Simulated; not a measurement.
**The AlN/GaN superlattice along [001]: levels across the interface**

Wanted: how the levels line up in the AlN/GaN superlattice along [001].

Method: DFT, LDA, plane-wave PAW, default files, scalar-relativistic.

Report form: the programs' logs are mostly left out.

### 1. The structure

The cell holds 16 atoms: 4 Al, 8 N and 4 Ga. Cell: a = 3.162 Å, b = 3.162 Å, c = 17.597 Å, α = 90.0°, β = 90.0°, γ = 90.0°. It derives from AlN and GaN. How the cell was made: superlattice; lower half AlN; upper half GaN; 8 atomic planes a side; in-plane lattice 4.4722 Å as the cubic edge; in-plane lattice (Å): 4.4722. The structure's axis is c.

Coordinates:

```xyz
16
Lattice="3.1624 0.0000 0.0000 0.0000 3.1624 0.0000 0.0000 0.0000 17.5971" Properties=species:S:1:pos:R:3 pbc="T T T"
Al    0.0000    0.0000    0.0000
N     1.5812    0.0000    1.0633
Al    1.5812    1.5812    2.1267
N     0.0000    1.5812    3.1900
Al    0.0000    0.0000    4.2533
N     1.5812    0.0000    5.3166
Al    1.5812    1.5812    6.3800
N     0.0000    1.5812    7.4433
Ga    0.0000    0.0000    8.5066
N     1.5812    0.0000    9.6429
Ga    1.5812    1.5812   10.7792
N     0.0000    1.5812   11.9155
Ga    0.0000    0.0000   13.0518
N     1.5812    0.0000   14.1881
Ga    1.5812    1.5812   15.3244
N     0.0000    1.5812   16.4608
```

### 2. Relaxing the atoms

Atoms near a foreign or missing neighbour move off the ideal sites, so they are relaxed first.

Input file input.yaml:

```yaml
crystal:
  lattice:
    - [3.1623566695, 0.0, 0.0]
    - [0.0, 3.1623566695, 0.0]
    - [0.0, 0.0, 17.597061163]
  atoms:
    - { symbol: Al, position: [0.0, 0.0, 0.0] }
    - { symbol: "N", position: [0.5, 0.0, 0.0604262901] }
    - { symbol: Al, position: [0.5, 0.5, 0.1208525802] }
    - { symbol: "N", position: [0.0, 0.5, 0.1812788703] }
    - { symbol: Al, position: [0.0, 0.0, 0.2417051604] }
    - { symbol: "N", position: [0.5, 0.0, 0.3021314504] }
    - { symbol: Al, position: [0.5, 0.5, 0.3625577405] }
    - { symbol: "N", position: [0.0, 0.5, 0.4229840306] }
    - { symbol: Ga, position: [0.0, 0.0, 0.4834103207] }
    - { symbol: "N", position: [0.5, 0.0, 0.5479840306] }
    - { symbol: Ga, position: [0.5, 0.5, 0.6125577405] }
    - { symbol: "N", position: [0.0, 0.5, 0.6771314504] }
    - { symbol: Ga, position: [0.0, 0.0, 0.7417051604] }
    - { symbol: "N", position: [0.5, 0.0, 0.8062788703] }
    - { symbol: Ga, position: [0.5, 0.5, 0.8708525802] }
    - { symbol: "N", position: [0.0, 0.5, 0.9354262901] }
kpoints:
  mp_grid: { grid: [8, 8, 2] }
scf:
  occupations: { method: fermi_dirac, width: 0.02 }
  n_extra_bands: 16
hamiltonian:
  xc: lda
  pseudopotentials: { kind: paw }
output:
  forces: true
relax:
  f_tol: 0.03
  max_steps: 40
  cell: { fix: [a, b, angles] }
```

On the command line:

```console
dft run input.yaml --threads 3 --pin off --max-ram 8192MiB --backend cpu --events-out ev --progress --plain --runs-dir out
```

Elapsed: 1.8 min, on 3 threads of Intel Xeon at 2.80GHz (Skylake/Cascade Lake), shared host; peak memory 0.81 GiB; 3.7 min of CPU time.

The steps of the relaxation:

| step | energy less that of the first step (eV) | largest force component (eV/Å) | pressure (GPa) | volume (Å³) |
| --- | --- | --- | --- | --- |
| 1 | 0.0000 | 1.0993 | -6.32 | 175.98 |
| 2 | -0.1258 | 0.4867 | -4.10 | 173.82 |
| 3 | -0.1536 | 0.0134 | -2.72 | 172.54 |
| 4* | -0.1417 | 0.0135 | -2.83 | 172.54 |
| 5 | -0.1423 | 0.0011 | -2.69 | 172.42 |
| 6* | -0.1416 | 0.0011 | -2.69 | 172.42 |

Relaxation steps marked * repeat the geometry before them on a plane-wave basis chosen anew for their cell, so energy and pressure can jump there.

Forces are held to the 4 operations that the run works with; a distortion that breaks them can't arise in this run.

| cell as run | before | after | change |
| --- | --- | --- | --- |
| a (Å) | 3.162 | 3.162 | +0.0 % |
| b (Å) | 3.162 | 3.162 | +0.0 % |
| c (Å) | 17.597 | 17.241 | -2.0 % |
| volume (Å³/atom) | 11.00 | 10.78 | -2.0 % |

The atoms that moved most (Å, as changes of fractional coordinates times the final cell):

| atom | dx | dy | dz | length |
| --- | --- | --- | --- | --- |
| Al1 | 0.000 | 0.000 | -0.048 | 0.048 |
| Ga9 | 0.000 | 0.000 | 0.046 | 0.046 |
| N2 | 0.000 | 0.000 | -0.045 | 0.045 |
| N10 | 0.000 | 0.000 | 0.044 | 0.044 |
| Al3 | 0.000 | 0.000 | -0.041 | 0.041 |
| Ga11 | 0.000 | 0.000 | 0.040 | 0.040 |
| N12 | 0.000 | 0.000 | 0.036 | 0.036 |
| N4 | 0.000 | 0.000 | -0.036 | 0.036 |

Numbers from this step:

```
free energy         : -19887.4716 eV
Fermi energy        : 9.740 eV
gap by band count   : 2.651 eV
symmetry operations : 4
pressure            : -2.691 GPa
```

The relaxation ends with a largest force component of 0.0011 eV/Å.

### 3. Layer-resolved bands, DOS and potential

The main run: states along the in-plane path, weighed by the side they lie on, with the projected DOS and the planar potential.

Input file input.yaml:

```yaml
crystal:
  lattice:
    - [3.1623566695, 0.0, 0.0]
    - [0.0, 3.1623566695, 0.0]
    - [0.0, 0.0, 17.2411256947]
  atoms:
    - { symbol: Al, position: [0.0, 0.0, -0.0027567854] }
    - { symbol: "N", position: [0.5, 0.0, 0.0577977682] }
    - { symbol: Al, position: [0.5, 0.5, 0.1185020453] }
    - { symbol: "N", position: [0.0, 0.5, 0.1792077713] }
    - { symbol: Al, position: [0.0, 0.0, 0.2399128523] }
    - { symbol: "N", position: [0.5, 0.0, 0.3006158264] }
    - { symbol: Al, position: [0.5, 0.5, 0.3611683298] }
    - { symbol: "N", position: [0.0, 0.5, 0.4211740172] }
    - { symbol: Ga, position: [0.0, 0.0, 0.4860723539] }
    - { symbol: "N", position: [0.5, 0.0, 0.5505644944] }
    - { symbol: Ga, position: [0.5, 0.5, 0.6148748548] }
    - { symbol: "N", position: [0.0, 0.5, 0.6792028659] }
    - { symbol: Ga, position: [0.0, 0.0, 0.7435312724] }
    - { symbol: "N", position: [0.5, 0.0, 0.8078425321] }
    - { symbol: Ga, position: [0.5, 0.5, 0.8723360167] }
    - { symbol: "N", position: [0.0, 0.5, 0.9372363503] }
kpoints:
  mp_grid: { grid: [8, 8, 2] }
scf:
  occupations: { method: fermi_dirac, width: 0.02 }
  n_extra_bands: 16
hamiltonian:
  xc: lda
  pseudopotentials: { kind: paw }
output:
  forces: true
  stress: true
  write_potential: true
  volumetric_format: []
  dos:
    projected: true
    de: 0.05
    e_range: [-30, 12]
    nscf_kmesh: { grid: [12, 12, 4] }
    method: { smearing: { sigma: 0.1, scheme: gaussian } }
  eigenstates:
    kpoints:
      - [0.5, 0.5, 0.0]
      - [0.46428571, 0.46428571, 0.0]
      - [0.42857143, 0.42857143, 0.0]
      - [0.39285714, 0.39285714, 0.0]
      - [0.35714286, 0.35714286, 0.0]
      - [0.32142857, 0.32142857, 0.0]
      # [... 26 more points ...]
      - [0.5, 0.4, 0.0]
      - [0.5, 0.45, 0.0]
    e_range: [-8.0, 6.0]
    unfold:
      supercell_matrix: [[1, 0, 0], [0, 1, 0], [0, 0, 1]]
      layers: { axis: 3, edges: [0.12128, 0.30171, 0.61713, 0.80171] }
```

It took 76 s on 3 threads; peak memory 0.88 GiB.

Numbers from this step:

* symmetry operations: 8
* gap on the k-mesh: 2.651 eV
* zero of energy: valence-band maximum
* share of occupied states in no projected shell: 0.0031 of the occupied states in the window

A(k,E), total over k along the path and E. Zero: valence-band maximum.

Values in eV⁻¹, 12 rows by 16 columns, each cell a mean:
```
1.8 1.6 1.9 2.8 2.3 0.9 0.8 0.7 1.4 2.9 3.2 2.5 3.8 1.8 1.6 1.8
1.4 2.6 3.0 2.2 2.9 2.3 1.8 2.1 3.0 3.1 2.0 1.6 1.3 3.3 2.5 1.4
2.3 1.9 1.0 0.3 1.2 2.6 3.0 2.9 2.1 0.6 0.2 0.2 0.2 0.8 2.0 2.3
1.5 0.7 0.2 0.1 0.2 1.1 1.8 1.5 0.4 0.2 0.1 0.1 0.1 0.1 0.7 1.5
0.2 0.1 0.1 0.1 0.2 0.3 0.4 0.3 0.2 0.2 0.1 0.1 0.1 0.1 0.1 0.2
0.1 0.1 0.2 0.2 0.4 0.6 0.8 0.7 0.5 0.4 0.3 0.3 0.2 0.2 0.1 0.1
0.2 0.3 0.5 1.9 3.6 4.2 4.7 4.6 4.3 3.9 3.4 2.8 1.1 0.4 0.3 0.2
0.9 2.1 5.1 5.0 4.0 4.9 5.7 5.2 5.0 6.0 6.9 7.9 7.1 4.6 1.9 0.9
7.3 7.2 3.6 3.1 4.7 5.8 5.2 5.3 4.5 2.8 2.3 2.1 4.7 6.2 6.7 7.2
5.1 3.5 3.8 5.2 4.2 2.5 1.9 2.3 2.5 1.9 1.3 0.9 0.9 2.6 4.7 5.3
2.8 4.0 5.1 3.7 2.8 1.9 1.7 1.8 2.7 2.7 1.8 1.7 1.8 2.3 2.9 2.8
4.0 3.5 2.5 1.8 1.2 1.0 0.9 1.0 1.5 2.7 2.8 3.0 3.2 3.9 3.9 4.1
```
Columns: k along the path (Å⁻¹) from 0 to 3.39; rows upwards: E (eV) from -6.36 to 6.79.

A(k,E), AlN middle over k along the path and E. Zero: valence-band maximum.

Ten even steps from '_' (0.02 eV⁻¹) to '@' (2.04 eV⁻¹), each cell a mean:
```
____......____....::..________________..::====--::::==--____......____
....______..------::::::..______..::----==::::________----..______....
______..------::::::::..::------::..::::::..____________----::..______
::------::::..____::..::::......::::..::..________________--::------::
......::::__________::....::::::....::______________________::::......
....::..______________..............__________________________..::....
::..____________________..::::::..________________________________..::
______________________________________________________________________
______________________________________________________________________
______________________________________________________________________
______________________________________________________________________
__________________......................______________________________
____________..::======--==++++++==========++==------::..______________
______....==++==----==**++******++**++******%%@@@@@@##++++==..________
::--==**%%**======--====++++++++++========++====++**%%##==++##**==--::
##%%%%**----::..::====**************==----::::........==%%++++**%%%%##
##++------::::----==++==--------::::==::::______........::++++----++##
------::::--====++==::::::......::::..::......____________..::====----
::::::----==++++------::..........::--::--......______________..::::::
--====**####++====--::::::....::::::--==::--..::::::::------==++====--
======--::......______________________..--::==--::::--==++++++++======
....______________________________________::::--====--::....______....
```
Columns: k along the path (Å⁻¹) from 0 to 3.39; rows upwards: E (eV) from -6.36 to 6.79.

A(k,E), GaN middle over k along the path and E. Zero: valence-band maximum.

Ten even steps from '_' (0.02 eV⁻¹) to '@' (1.98 eV⁻¹), each cell a mean:
```
..::::::::....::::..______......__________..::......::::....::::::::..
::....____::--::::--....____________....::::..::::::--++++..____....::
______..==::........--..............::--::--==------::__..==--..______
--------..__......::..==::......::----::--::..____________..::--==----
......______________::..--==------..::..______________________........
____..________________::..........::____________________________..____
..______________________..::..::..__________________________________..
____________________________..________________________________________
______________________________________________________________________
______________________________________________________________________
________________________..........____________________________________
________________..::--++********++++==--::::......____________________
____________..--==++==--------------====++**####%%**--..______________
________..--====--::::----======--======++++++++==++%%**==::..________
......--****====--::----====--====------::::::::----==**++++++--......
--++####==--::..::====++==++++++==++::::::::::........--++++++%%##++--
@@%%**==--::::----==++--::::::::::::--::::____..::::::::--**==--++%%@@
++====::::--====++--........__..::::..::......____________..--++++==++
....::------==--........__________......--....________________........
__......----::..::........................::..................____..__
::--==++==--==------::::..........::::::....::..__......::--====----::
****==----::....____________________..::==--..::----::----==++++++****
```
Columns: k along the path (Å⁻¹) from 0 to 3.39; rows upwards: E (eV) from -6.36 to 6.79.

Peaks of A(k,E) at the labelled points: for each region the eleven nearest the zero at most, each over 6 % of that point's highest, less those above the energy where the solved bands run out; weight and spread sum the levels within three half widths or 0.3 eV, so near peaks share levels. Peaks of the spectral function, the first 40 of 77 rows:

| point | weight on | E (eV) | A (1/eV) | weight near the peak | rms spread of levels (eV) |
| --- | --- | --- | --- | --- | --- |
| M | total | -5.96 | 5.271 | 6 | 0.305 |
| M | total | -5.42 | 4.33 | 4 | 0.247 |
| M | total | -4.76 | 4.044 | 2 | 0 |
| M | total | -3.8 | 5.17 | 4 | 0.167 |
| M | total | -3.48 | 6.028 | 12 | 0.339 |
| M | total | -3 | 13.3 | 10 | 0.212 |
| M | total | -2.32 | 7.532 | 5 | 0.236 |
| M | total | 3.12 | 3.303 | 2 | 0.028 |
| M | total | 4.52 | 6.182 | 4 | 0.048 |
| M | total | 6.22 | 3.425 | 2 | 0.016 |
| M | AlN middle | -5.42 | 1.561 | 0.931 | 0.073 |
| M | AlN middle | -4.78 | 0.989 | 0.495 | 0 |
| M | AlN middle | -3.84 | 0.934 | 0.576 | 0.149 |
| M | AlN middle | -2.98 | 2.068 | 1.367 | 0.173 |
| M | AlN middle | -2.32 | 2.131 | 1.528 | 0.233 |
| M | AlN middle | 3.12 | 0.861 | 0.531 | 0.027 |
| M | AlN middle | 4.52 | 1.099 | 0.701 | 0.042 |
| M | AlN middle | 6.2 | 0.444 | 0.264 | 0.016 |
| M | GaN middle | -5.92 | 1.814 | 1.356 | 0.133 |
| M | GaN middle | -4.76 | 0.233 | 0.056 | 0 |
| M | GaN middle | -3.48 | 1.518 | 2.53 | 0.302 |
| M | GaN middle | -3.02 | 2.716 | 2.249 | 0.223 |
| M | GaN middle | -2.34 | 0.735 | 0.375 | 0.222 |
| M | GaN middle | 3.12 | 0.375 | 0.218 | 0.026 |
| M | GaN middle | 4.54 | 1.162 | 0.744 | 0.043 |
| M | GaN middle | 6.22 | 0.813 | 0.475 | 0.016 |
| Γ | total | -5.74 | 1.814 | 1 | 0 |
| Γ | total | -4.7 | 2.648 | 2 | 0.116 |
| Γ | total | -3.24 | 4.121 | 4 | 0.277 |
| Γ | total | -2.38 | 8.085 | 6 | 0.151 |
| Γ | total | -1.54 | 9.142 | 6 | 0.086 |
| Γ | total | -0.78 | 5.662 | 4 | 0.129 |
| Γ | total | -0.02 | 5.583 | 5 | 0.276 |
| Γ | total | 2.7 | 2.389 | 2 | 0.148 |
| Γ | total | 2.92 | 2.442 | 2 | 0.148 |
| Γ | total | 3.94 | 4.339 | 4 | 0.202 |
| Γ | total | 5.32 | 3.447 | 2 | 0 |
| Γ | AlN middle | -4.62 | 0.796 | 0.51 | 0.079 |
| Γ | AlN middle | -3.22 | 0.825 | 0.761 | 0.275 |
| Γ | AlN middle | -2.4 | 1.752 | 1.254 | 0.142 |

The DOS has structure finer than the step of the table below, so its rows give means over 1 eV, whole bins alone (the curve runs from -17.4 to 8.07 eV). Peaks (eV: height): total -14.8: 19.1, -13.1: 82.8, -1.5: 13.0; N 2p -5.8: 4.82, -5.0: 5.54, -2.2: 9.98, -1.5: 10.8; Ga 3d -13.1: 77.4; N 2s -14.8: 7.09, -12.8: 3.75, -11.2: 2.13, 5.6: 1.34; Ga 4p -14.8: 2.28, 5.6: 1.45, 6.3: 1.52, 7.9: 1.40.

The DOS by E, zero at the valence-band maximum; means over each step; 7 of 8 lines; values in states/eV/cell:

| E (eV) | total | N 2p | Ga 3d | N 2s | Ga 4p | Al 3p | Ga 4s |
| --- | --- | --- | --- | --- | --- | --- | --- |
| -16 | 0.222 | 6.6e-4 | 0.00870 | 0.0997 | 0.0267 | 0.00625 | 0.0703 |
| -15 | 7.64 | 0.0172 | 2.80 | 2.94 | 0.952 | 0.239 | 0.455 |
| -14 | 4.35 | 0.0441 | 1.58 | 1.66 | 0.146 | 0.613 | 0.0656 |
| -13 | 36.1 | 0.515 | 31.2 | 2.75 | 0.177 | 1.09 | 0.126 |
| -12 | 5.01 | 0.0973 | 2.49 | 1.43 | 0.508 | 0.225 | 0.203 |
| -11 | 2.64 | 0.0255 | 1.23 | 0.901 | 0.393 | 0.0243 | 0.0598 |
| -10 | 0 | 0 | 0 | 0 | 0 | 0 | 0 |
| -9 | 0 | 0 | 0 | 0 | 0 | 0 | 0 |
| -8 | 0 | 0 | 0 | 0 | 0 | 0 | 0 |
| -7 | 0.647 | 0.337 | 0.00295 | 0.0103 | 0.108 | 0.0297 | 0.142 |
| -6 | 5.49 | 3.03 | 0.0634 | 0.185 | 0.423 | 0.344 | 1.24 |
| -5 | 6.35 | 3.89 | 0.0690 | 0.394 | 0.295 | 0.589 | 0.357 |
| -4 | 4.97 | 3.22 | 0.0657 | 0.297 | 0.519 | 0.444 | 0.203 |
| -3 | 7.56 | 5.39 | 0.0782 | 0.211 | 0.798 | 0.616 | 0.205 |
| -2 | 11.4 | 9.02 | 0.115 | 0.134 | 0.908 | 0.886 | 0.141 |
| -1 | 9.98 | 8.63 | 0.139 | 0.0512 | 0.588 | 0.375 | 0.0538 |
| 0 | 1.58 | 1.42 | 0.0429 | 0.00551 | 0.0622 | 0.0139 | 0.00363 |
| 1 | 0 | 0 | 0 | 0 | 0 | 0 | 0 |
| 2 | 2.8e-4 | 1.6e-5 | 0 | 1.2e-4 | 8.9e-6 | 8.3e-6 | 8.8e-5 |
| 3 | 0.353 | 0.0306 | 7.6e-4 | 0.0920 | 0.0439 | 0.113 | 0.0336 |
| 4 | 1.62 | 0.216 | 0.00429 | 0.362 | 0.330 | 0.422 | 0.0902 |
| 5 | 4.63 | 0.836 | 0.00981 | 0.929 | 1.01 | 0.982 | 0.344 |
| 6 | 6.42 | 1.31 | 0.0152 | 1.03 | 1.33 | 1.44 | 0.501 |
| 7 | 3.89 | 0.861 | 0.0108 | 0.384 | 0.765 | 0.699 | 0.486 |

This run's widths, added to any smearing of the DOS itself: Gaussian 0.3 eV, Lorentzian 0.1 eV plus 0.03 an eV of depth. The intensity by binding energy, zero at the valence-band maximum; values in % of the maximum within 13 eV:

| binding energy (eV) | 21.2 eV | 40.8 eV | 1486.7 eV | 2150 eV | 5950 eV |
| --- | --- | --- | --- | --- | --- |
| -1 | 1.15 | 1.22 | 0.101 | 0.111 | 0.190 |
| 0 | 14.9 | 15.0 | 0.422 | 0.450 | 0.682 |
| 1 | 92.2 | 92.1 | 1.92 | 2.17 | 4.08 |
| 2 | 91.3 | 91.6 | 2.40 | 2.94 | 7.00 |
| 3 | 56.1 | 56.9 | 2.27 | 2.99 | 8.40 |
| 4 | 34.6 | 35.9 | 2.01 | 2.67 | 7.76 |
| 5 | 43.5 | 46.0 | 3.08 | 4.29 | 13.8 |
| 6 | 31.7 | 33.2 | 3.46 | 5.37 | 23.3 |
| 7 | 4.67 | 5.11 | 0.806 | 1.08 | 3.53 |
| 8 | 0.890 | 1.42 | 0.608 | 0.659 | 1.08 |
| 9 | 0.468 | 1.29 | 0.899 | 0.941 | 1.25 |
| 10 | 0.312 | 1.94 | 1.73 | 1.80 | 2.27 |
| 11 | 0.456 | 9.27 | 8.54 | 9.12 | 12.5 |
| 12 | - | 18.9 | 18.6 | 19.5 | 25.4 |
| 13 | - | 87.9 | 108 | 107 | 107 |
| 14 | - | 22.3 | 22.6 | 23.4 | 28.5 |
| 15 | - | 20.0 | 17.3 | 19.3 | 32.1 |
| 16 | - | 3.27 | 2.97 | 3.28 | 5.49 |
| 17 | - | 1.23 | 1.18 | 1.25 | 1.74 |

(Continued in part 2 of 3.)

[Logs are printed without paths, hosts, clocks, repeated set-up lines and the standing remarks that a program may print on its own settings, such as how far it seeks lower states.]

[Hosts, paths, dates, database ids (printed as entryN), source tags and the programs' standing remarks are cut or masked in the printed files.]

[Maps of the electrostatic potential energy from the program leave out the sawtooth potential of an applied field or a dipole correction, so their vacuum need not be flat; work functions include it.]
